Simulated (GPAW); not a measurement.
# Cost against accuracy in the optics of LiCl

How far do the settings move the optical read-outs of LiCl? The cell comes from an older database entry, whose edges can differ from later determinations, mostly by under a per cent.

Method: DFT, PBE, plane-wave PAW (GPAW data sets), scalar-relativistic, RPA, optical limit, in GPAW 26.7.0.

The database entry behind the starting cell differs from later determinations by our own check (0.1 to 0.3 % short, probably kX units), so it need not match the best structure at ambient conditions.

## (1) Set-up

The structure is cubic, space group Fm-3m (No. 225). Conventional cell: a = 5.130 Å, b = 5.130 Å, c = 5.130 Å, α = 90.00°, β = 90.00°, γ = 90.00°. Nearest to Cl lie 6 Li at 2.56 Å. Nearest to Li lie 6 Cl at 2.56 Å. Farther neighbours and most contacts between anions are not listed.

Coordinates:

```cif
data_structure
_symmetry_space_group_name_H-M 'Fm-3m'
_symmetry_Int_Tables_number 225
_cell_length_a 5.1295
_cell_length_b 5.1295
_cell_length_c 5.1295
_cell_angle_alpha 90.000
_cell_angle_beta 90.000
_cell_angle_gamma 90.000
_cell_volume 134.97
loop_
_atom_site_label
_atom_site_type_symbol
_atom_site_symmetry_multiplicity
_atom_site_Wyckoff_symbol
_atom_site_fract_x
_atom_site_fract_y
_atom_site_fract_z
_atom_site_occupancy
Cl1 Cl 4 b 0.50000 0.00000 0.00000 1
Li1 Li 4 a 0.00000 0.00000 0.00000 1
```

## (2) Bands for the response

At the fixed density, many empty bands are solved on the mesh of the response, since the spectrum sums over them.

This step: DFT, PBE, plane-wave PAW (GPAW data sets), scalar-relativistic, bands at fixed density (GPAW 26.7.0).

nscf.py reads:

```python
from ase.dft.bandgap import bandgap
from gpaw import GPAW, FermiDirac

calc = GPAW('gs.gpw').fixed_density(kpts={'size': (12, 12, 12), 'gamma': True}, nbands=37, convergence={'bands': 31},
                                    occupations=FermiDirac(0.001), txt='nscf.txt')
print('gap (eV)', bandgap(calc, output=None)[0])
print('direct gap (eV)', bandgap(calc, direct=True, output=None)[0])
print('top band over the Fermi level (eV)', min(calc.get_eigenvalues(kpt=k)[30] for k in range(len(calc.get_ibz_k_points()))) - calc.get_fermi_level())
calc.write('full.gpw', mode='all')
```

Command:

```console
OMP_NUM_THREADS=1 python nscf.py
```

Numbers of over 12 decimals in the logs are rounded to 6 here.

The log of the run:

```text
Diagonalizing LCAO Hamiltonian
Converting LCAO to pw mode
convergence criteria:
- Maximum integral of absolute [eigenst]ate change: 4e-08 eV^2 / valence electron
maximum number of iterations: 150

SCF iterations
|iter     |      energy | eigst |  dens |
|iter:   1||             | +3.80 |       |
|iter:   2||             | +2.25 |       |
|iter:   3||             | +0.60 |       |
[...]
|iter:  10||             | -6.24 |       |
|iter:  11||             | -6.90 |       |
|iter:  12||             | -7.45c|       |
SCF steps: 12
  __  _  _
 | _ |_)|_||  |
 |__||  | ||/\| - 26.7.0

Versions:
  Python: 3.12.14
  ASE:    3.29.0
  Numpy:  2.5.5
  Scipy:  1.18.1
  Libxc:  7.0.0

Input parameters:
  mode=PW(ecut=500.0),
  convergence={'bands': 31},
  gpts=array([20, 20, 20]),
  kpts=MonkhorstPack(size=(12, 12, 12), gamma=True),
  maxiter=150,
  nbands=37,
  occupations=Occupations(name='fermi-dirac', width=0.001, fixmagmom=False),
  parallel={},
  xc=XC(name='PBE')

--- standard output ---
gap (eV) 6.319491
direct gap (eV) 6.323527
top band over the Fermi level (eV) 40.722291
```

The job ended after 41 s (1 thread of Arm Neoverse V1, shared host; peak memory 0.18 GiB).

Read-outs, printed or worked out from the files:

* gap on the k-mesh: 6.319 eV
* direct gap on the mesh: 6.324 eV

## (3) Dielectric function, RPA

Transitions between filled and empty bands, summed over the zone, give the optical response, so mesh, band count and broadening shape it.

The induced potential is part of this response.

This step: DFT, PBE, plane-wave PAW (GPAW data sets), scalar-relativistic, RPA, optical limit (GPAW 26.7.0).

df.py reads:

```python
from gpaw.response.df import DielectricFunction

df = DielectricFunction('full.gpw', frequencies={'type': 'nonlinear', 'domega0': 0.03, 'omega2': 8},
                        ecut=50,
                        eta=0.15,
                        nbands=31,
                        txt='df.txt')
for direction in ['x']:
    df.get_dielectric_function(xc='RPA', direction=direction, filename=f'df_{direction}.csv')
```

Command:

```console
OMP_NUM_THREADS=1 python df.py
```

The log of the run:

```text
Using integrator: PointIntegrator
NonLinearFrequencyDescriptor(from 0.000 to 61.537 eV, 491 points)
Nonperiodic BCs:  [False False False]
Using integrator: PointIntegrator
NonLinearFrequencyDescriptor(from 0.000 to 61.537 eV, 491 points)
Nonperiodic BCs:  [False False False]

Calculating chi0 body with:
    Ground state adapter containing:
    Number of spins: 1
    Number of kpoints: 1728
    Number of irreducible kpoints: 72
    Number of completely occupied states: 4
    Number of partially occupied states: 4

    Linear response parametrization:
    q_c: [0.0, 0.0, 0.0]
[...]
Calculating chi0 optical extensions with:
    Ground state adapter containing:
    Number of spins: 1
    Number of kpoints: 1728
    Number of irreducible kpoints: 72
    Number of completely occupied states: 4
    Number of partially occupied states: 4

    Linear response parametrization:
    Number of frequency points: 491
    Planewave cutoff: 50.0
    Number of bands: 31
    Number of planewaves: 27
    Broadening (eta): 0.15
Integrating chi0 head and wings.

Symmetries of q_c:
    Direct symmetries (Uq -> q): 48
    Indirect symmetries (TUq -> q): 0
In total 48 allowed symmetries.

72 groups of equivalent kpoints. 95.833333% reduction.

Integral kind: spectral function wings
```

The job ended after 5.3 s (1 thread; peak memory 0.19 GiB).

Numbers from this step:

```
electronic dielectric constant ε∞, mean over x, y and z (by symmetry where fewer were run) : 2.734
main peak of Im epsilon, first axis                                                        : 8.692 eV
```

The Im ε, E ∥ x has structure finer than the step of the table below, so its rows give means over 0.25 eV, whole bins alone (the curve runs from 0 to 14.0 eV). Peaks (eV: height): 8.026: 3.80, 8.704: 4.19, 10.955: 3.34, 11.944: 3.26.

Values under the direct gap are tails of Lorentzian lines. Im ε, E ∥ x against photon energy; means over each step:

| photon energy (eV) | Im ε, E ∥ x |
| --- | --- |
| 0.25 | 0.00132 |
| 0.50 | 0.00265 |
| 0.75 | 0.00401 |
| 1.00 | 0.00541 |
| 1.25 | 0.00686 |
| 1.50 | 0.00838 |
| 1.75 | 0.00999 |
| 2.00 | 0.0117 |
| 2.25 | 0.0136 |
| 2.50 | 0.0156 |
| 2.75 | 0.0178 |
| 3.00 | 0.0203 |
| 3.25 | 0.0231 |
| 3.50 | 0.0263 |
| 3.75 | 0.0300 |
| 4.00 | 0.0343 |
| 4.25 | 0.0394 |
| 4.50 | 0.0456 |
| 4.75 | 0.0532 |
| 5.00 | 0.0630 |
| 5.25 | 0.0759 |
| 5.50 | 0.0938 |
| 5.75 | 0.121 |
| 6.00 | 0.168 |
| 6.25 | 0.282 |
| 6.50 | 0.531 |
| 6.75 | 0.892 |
| 7.00 | 1.51 |
| 7.25 | 2.58 |
| 7.50 | 3.35 |
| 7.75 | 3.42 |
| 8.00 | 3.62 |
| 8.25 | 2.92 |
| 8.50 | 3.54 |
| 8.75 | 4.05 |
| 9.00 | 3.93 |
| 9.25 | 3.61 |
| 9.50 | 2.78 |
| 9.75 | 3.01 |
| 10.00 | 3.20 |
| 10.25 | 3.03 |
| 10.50 | 2.93 |
| 10.75 | 3.03 |
| 11.00 | 3.20 |
| 11.25 | 2.71 |
| 11.50 | 2.69 |
| 11.75 | 2.92 |
| 12.00 | 3.16 |
| 12.25 | 3.03 |
| 12.50 | 3.15 |
| 12.75 | 2.90 |
| 13.00 | 2.70 |
| 13.25 | 2.74 |
| 13.50 | 2.35 |
| 13.75 | 1.90 |

## (4) Scissors of 0.4 eV

The gap is opened by hand; the transitions move up and the static response falls.

df.py: that of step 3 with these lines changed.

```diff
@@ -6,2 +6,3 @@
                         nbands=31,
+                        eshift=0.4,
                         txt='df.txt')
```

Command:

```console
OMP_NUM_THREADS=1 python df.py
```

The log of the run:

```text
Using integrator: PointIntegrator
NonLinearFrequencyDescriptor(from 0.000 to 61.537 eV, 491 points)
Nonperiodic BCs:  [False False False]
Using integrator: PointIntegrator
NonLinearFrequencyDescriptor(from 0.000 to 61.537 eV, 491 points)
Nonperiodic BCs:  [False False False]

Calculating chi0 body with:
    Ground state adapter containing:
    Number of spins: 1
    Number of kpoints: 1728
    Number of irreducible kpoints: 72
    Number of completely occupied states: 4
    Number of partially occupied states: 4

    Linear response parametrization:
    q_c: [0.0, 0.0, 0.0]
[...]
Calculating chi0 optical extensions with:
    Ground state adapter containing:
    Number of spins: 1
    Number of kpoints: 1728
    Number of irreducible kpoints: 72
    Number of completely occupied states: 4
    Number of partially occupied states: 4

    Linear response parametrization:
    Number of frequency points: 491
    Planewave cutoff: 50.0
    Number of bands: 31
    Number of planewaves: 27
    Broadening (eta): 0.15
Integrating chi0 head and wings.

Symmetries of q_c:
    Direct symmetries (Uq -> q): 48
    Indirect symmetries (TUq -> q): 0
In total 48 allowed symmetries.

72 groups of equivalent kpoints. 95.833333% reduction.

Integral kind: spectral function wings
```

It took 5.3 s on 1 thread; peak memory 0.19 GiB.

Numbers from this step:

```
electronic dielectric constant ε∞, mean over x, y and z (by symmetry where fewer were run) : 2.674
main peak of Im epsilon, first axis                                                        : 9.094 eV
```

The Im ε has structure finer than the step of the table below, so its rows give means over 0.5 eV, whole bins alone (the curve runs from 0 to 14.0 eV). Peaks (eV: height): base run 8.03: 3.80, 8.70: 4.19, 10.95: 3.34, 11.94: 3.26; scissors of 0.4 eV 8.45: 3.79, 9.09: 4.21, 11.33: 3.34, 12.34: 3.26.

The runs together. Im ε against photon energy; means over each step:

| photon energy (eV) | base run | scissors of 0.4 eV |
| --- | --- | --- |
| 0.5 | 0.00265 | 0.00233 |
| 1.0 | 0.00541 | 0.00475 |
| 1.5 | 0.00839 | 0.00734 |
| 2.0 | 0.0117 | 0.0102 |
| 2.5 | 0.0156 | 0.0135 |
| 3.0 | 0.0204 | 0.0174 |
| 3.5 | 0.0264 | 0.0223 |
| 4.0 | 0.0344 | 0.0285 |
| 4.5 | 0.0458 | 0.0370 |
| 5.0 | 0.0634 | 0.0493 |
| 5.5 | 0.0949 | 0.0687 |
| 6.0 | 0.177 | 0.105 |
| 6.5 | 0.542 | 0.214 |
| 7.0 | 1.57 | 0.677 |
| 7.5 | 3.26 | 1.95 |
| 8.0 | 3.42 | 3.37 |
| 8.5 | 3.50 | 3.30 |
| 9.0 | 3.93 | 3.75 |
| 9.5 | 2.96 | 3.82 |
| 10.0 | 3.14 | 2.89 |
| 10.5 | 2.94 | 3.12 |
| 11.0 | 3.08 | 2.97 |
| 11.5 | 2.71 | 2.99 |
| 12.0 | 3.08 | 2.78 |
| 12.5 | 3.09 | 3.09 |
| 13.0 | 2.73 | 3.06 |
| 13.5 | 2.35 | 2.73 |

ε∞ goes from 2.73 to 2.67 and the main peak goes from 8.69 to 9.09 eV, at about the same cost with the bands' step included (this step alone took 5.3 s, against 5.3 s).

## (5) Scissors of 0.8 eV

df.py: that of step 4 with these lines changed.

```diff
@@ -6,3 +6,3 @@
                         nbands=31,
-                        eshift=0.4,
+                        eshift=0.8,
                         txt='df.txt')
```

Command:

```console
OMP_NUM_THREADS=1 python df.py
```

The log of the run:

```text
Using integrator: PointIntegrator
NonLinearFrequencyDescriptor(from 0.000 to 61.537 eV, 491 points)
Nonperiodic BCs:  [False False False]
Using integrator: PointIntegrator
NonLinearFrequencyDescriptor(from 0.000 to 61.537 eV, 491 points)
Nonperiodic BCs:  [False False False]

Calculating chi0 body with:
    Ground state adapter containing:
    Number of spins: 1
    Number of kpoints: 1728
    Number of irreducible kpoints: 72
    Number of completely occupied states: 4
    Number of partially occupied states: 4

    Linear response parametrization:
    q_c: [0.0, 0.0, 0.0]
[...]
Calculating chi0 optical extensions with:
    Ground state adapter containing:
    Number of spins: 1
    Number of kpoints: 1728
    Number of irreducible kpoints: 72
    Number of completely occupied states: 4
    Number of partially occupied states: 4

    Linear response parametrization:
    Number of frequency points: 491
    Planewave cutoff: 50.0
    Number of bands: 31
    Number of planewaves: 27
    Broadening (eta): 0.15
Integrating chi0 head and wings.

Symmetries of q_c:
    Direct symmetries (Uq -> q): 48
    Indirect symmetries (TUq -> q): 0
In total 48 allowed symmetries.

72 groups of equivalent kpoints. 95.833333% reduction.

Integral kind: spectral function wings
```

It took 5.6 s on 1 thread; peak memory 0.19 GiB.

Read-outs, printed or worked out from the files:

* electronic dielectric constant ε∞, mean over x, y and z (by symmetry where fewer were run): 2.618
* main peak of Im epsilon, first axis: 9.493 eV

The Im ε has structure finer than the step of the table below, so its rows give means over 0.5 eV, whole bins alone (the curve runs from 0 to 14.0 eV). Peaks (eV: height): base run 8.03: 3.80, 8.70: 4.19, 10.95: 3.34, 11.94: 3.26; scissors of 0.8 eV 8.83: 3.80, 9.48: 4.22, 11.71: 3.33, 12.75: 3.27.

The runs together. Im ε against photon energy; means over each step:

```
photon energy (eV)  base run  scissors of 0.8 eV
               0.5   0.00265             0.00206
               1.0   0.00541             0.00419
               1.5   0.00839             0.00646
               2.0    0.0117             0.00895
               2.5    0.0156              0.0118
               3.0    0.0204              0.0151
               3.5    0.0264              0.0191
               4.0    0.0344              0.0241
               4.5    0.0458              0.0306
               5.0    0.0634              0.0397
               5.5    0.0949              0.0530
               6.0     0.177              0.0746
               6.5     0.542               0.117
               7.0      1.57               0.266
               7.5      3.26               0.838
               8.0      3.42                2.35
               8.5      3.50                3.43
               9.0      3.93                3.21
               9.5      2.96                3.92
              10.0      3.14                3.63
              10.5      2.94                2.94
              11.0      3.08                3.09
              11.5      2.71                3.04
              12.0      3.08                2.87
              12.5      3.09                2.90
              13.0      2.73                3.10
              13.5      2.35                2.98
```

ε∞ goes from 2.73 to 2.62 and the main peak goes from 8.69 to 9.49 eV, at about the same cost with the bands' step included (this step alone took 5.6 s, against 5.3 s).

## (6) Scissors of 1.2 eV

df.py: that of step 5 with these lines changed.

```diff
@@ -6,3 +6,3 @@
                         nbands=31,
-                        eshift=0.8,
+                        eshift=1.2,
                         txt='df.txt')
```

Command:

```console
OMP_NUM_THREADS=1 python df.py
```

The log of the run:

```text
Using integrator: PointIntegrator
NonLinearFrequencyDescriptor(from 0.000 to 61.537 eV, 491 points)
Nonperiodic BCs:  [False False False]
Using integrator: PointIntegrator
NonLinearFrequencyDescriptor(from 0.000 to 61.537 eV, 491 points)
Nonperiodic BCs:  [False False False]

Calculating chi0 body with:
    Ground state adapter containing:
    Number of spins: 1
    Number of kpoints: 1728
    Number of irreducible kpoints: 72
    Number of completely occupied states: 4
    Number of partially occupied states: 4

    Linear response parametrization:
    q_c: [0.0, 0.0, 0.0]
[...]
Calculating chi0 optical extensions with:
    Ground state adapter containing:
    Number of spins: 1
    Number of kpoints: 1728
    Number of irreducible kpoints: 72
    Number of completely occupied states: 4
    Number of partially occupied states: 4

    Linear response parametrization:
    Number of frequency points: 491
    Planewave cutoff: 50.0
    Number of bands: 31
    Number of planewaves: 27
    Broadening (eta): 0.15
Integrating chi0 head and wings.

Symmetries of q_c:
    Direct symmetries (Uq -> q): 48
    Indirect symmetries (TUq -> q): 0
In total 48 allowed symmetries.

72 groups of equivalent kpoints. 95.833333% reduction.

Integral kind: spectral function wings
```

It took 5.5 s on 1 thread; peak memory 0.19 GiB.

Numbers from this step:

| Quantity | Value |
| --- | --- |
| electronic dielectric constant ε∞, mean over x, y and z (by symmetry where fewer were run) | 2.566 |
| main peak of Im epsilon, first axis | 9.893 eV |

The Im ε has structure finer than the step of the table below, so its rows give means over 0.5 eV, whole bins alone (the curve runs from 0 to 14.0 eV). Peaks (eV: height): base run 8.03: 3.80, 8.70: 4.19, 10.95: 3.34, 11.94: 3.26; scissors of 1.2 eV 9.22: 3.80, 9.89: 4.21, 12.18: 3.32, 13.17: 3.27.

The runs together. Table of Im ε by photon energy; means over each step:

```csv
photon energy (eV),base run,scissors of 1.2 eV
0.5,0.00265,0.00183
1.0,0.00541,0.00372
1.5,0.00839,0.00572
2.0,0.0117,0.00790
2.5,0.0156,0.0103
3.0,0.0204,0.0132
3.5,0.0264,0.0165
4.0,0.0344,0.0206
4.5,0.0458,0.0258
5.0,0.0634,0.0328
5.5,0.0949,0.0424
6.0,0.177,0.0569
6.5,0.542,0.0812
7.0,1.57,0.133
7.5,3.26,0.339
8.0,3.42,1.03
8.5,3.50,2.72
9.0,3.93,3.50
9.5,2.96,3.18
10.0,3.14,4.00
10.5,2.94,3.39
11.0,3.08,3.04
11.5,2.71,3.03
12.0,3.08,3.10
12.5,3.09,2.76
13.0,2.73,3.00
13.5,2.35,3.10
```

ε∞ goes from 2.73 to 2.57 and the main peak goes from 8.69 to 9.89 eV, at about the same cost with the bands' step included (this step alone took 5.5 s, against 5.3 s).

## (7) Scissors of 1.6 eV

A scissors shift moves all empty bands up rigidly, as a cheap stand-in for the quasiparticle correction.

df.py: that of step 6 with these lines changed.

```diff
@@ -6,3 +6,3 @@
                         nbands=31,
-                        eshift=1.2,
+                        eshift=1.6,
                         txt='df.txt')
```

Command:

```console
OMP_NUM_THREADS=1 python df.py
```

The log of the run:

```text
Using integrator: PointIntegrator
NonLinearFrequencyDescriptor(from 0.000 to 61.537 eV, 491 points)
Nonperiodic BCs:  [False False False]
Using integrator: PointIntegrator
NonLinearFrequencyDescriptor(from 0.000 to 61.537 eV, 491 points)
Nonperiodic BCs:  [False False False]

Calculating chi0 body with:
    Ground state adapter containing:
    Number of spins: 1
    Number of kpoints: 1728
    Number of irreducible kpoints: 72
    Number of completely occupied states: 4
    Number of partially occupied states: 4

    Linear response parametrization:
    q_c: [0.0, 0.0, 0.0]
[...]
Calculating chi0 optical extensions with:
    Ground state adapter containing:
    Number of spins: 1
    Number of kpoints: 1728
    Number of irreducible kpoints: 72
    Number of completely occupied states: 4
    Number of partially occupied states: 4

    Linear response parametrization:
    Number of frequency points: 491
    Planewave cutoff: 50.0
    Number of bands: 31
    Number of planewaves: 27
    Broadening (eta): 0.15
Integrating chi0 head and wings.

Symmetries of q_c:
    Direct symmetries (Uq -> q): 48
    Indirect symmetries (TUq -> q): 0
In total 48 allowed symmetries.

72 groups of equivalent kpoints. 95.833333% reduction.

Integral kind: spectral function wings
```

Run time: 5.4 s. Hardware: 1 thread; peak memory 0.19 GiB.

Numbers from this step:

| Property | Result |
| --- | --- |
| electronic dielectric constant ε∞, mean over x, y and z (by symmetry where fewer were run) | 2.517 |
| main peak of Im epsilon, first axis | 10.29 eV |

(Part 1 of 2 ends here.)

[Machine, clock and banner lines and Python warnings are left out of the logs.]

[Logs are printed without paths, hosts, clocks, repeated set-up lines and the standing remarks that a program may print on its own settings, such as how far it seeks lower states.]

[Hosts, paths, dates, database ids (printed as entryN), source tags and the programs' standing remarks are cut or masked in the printed files.]
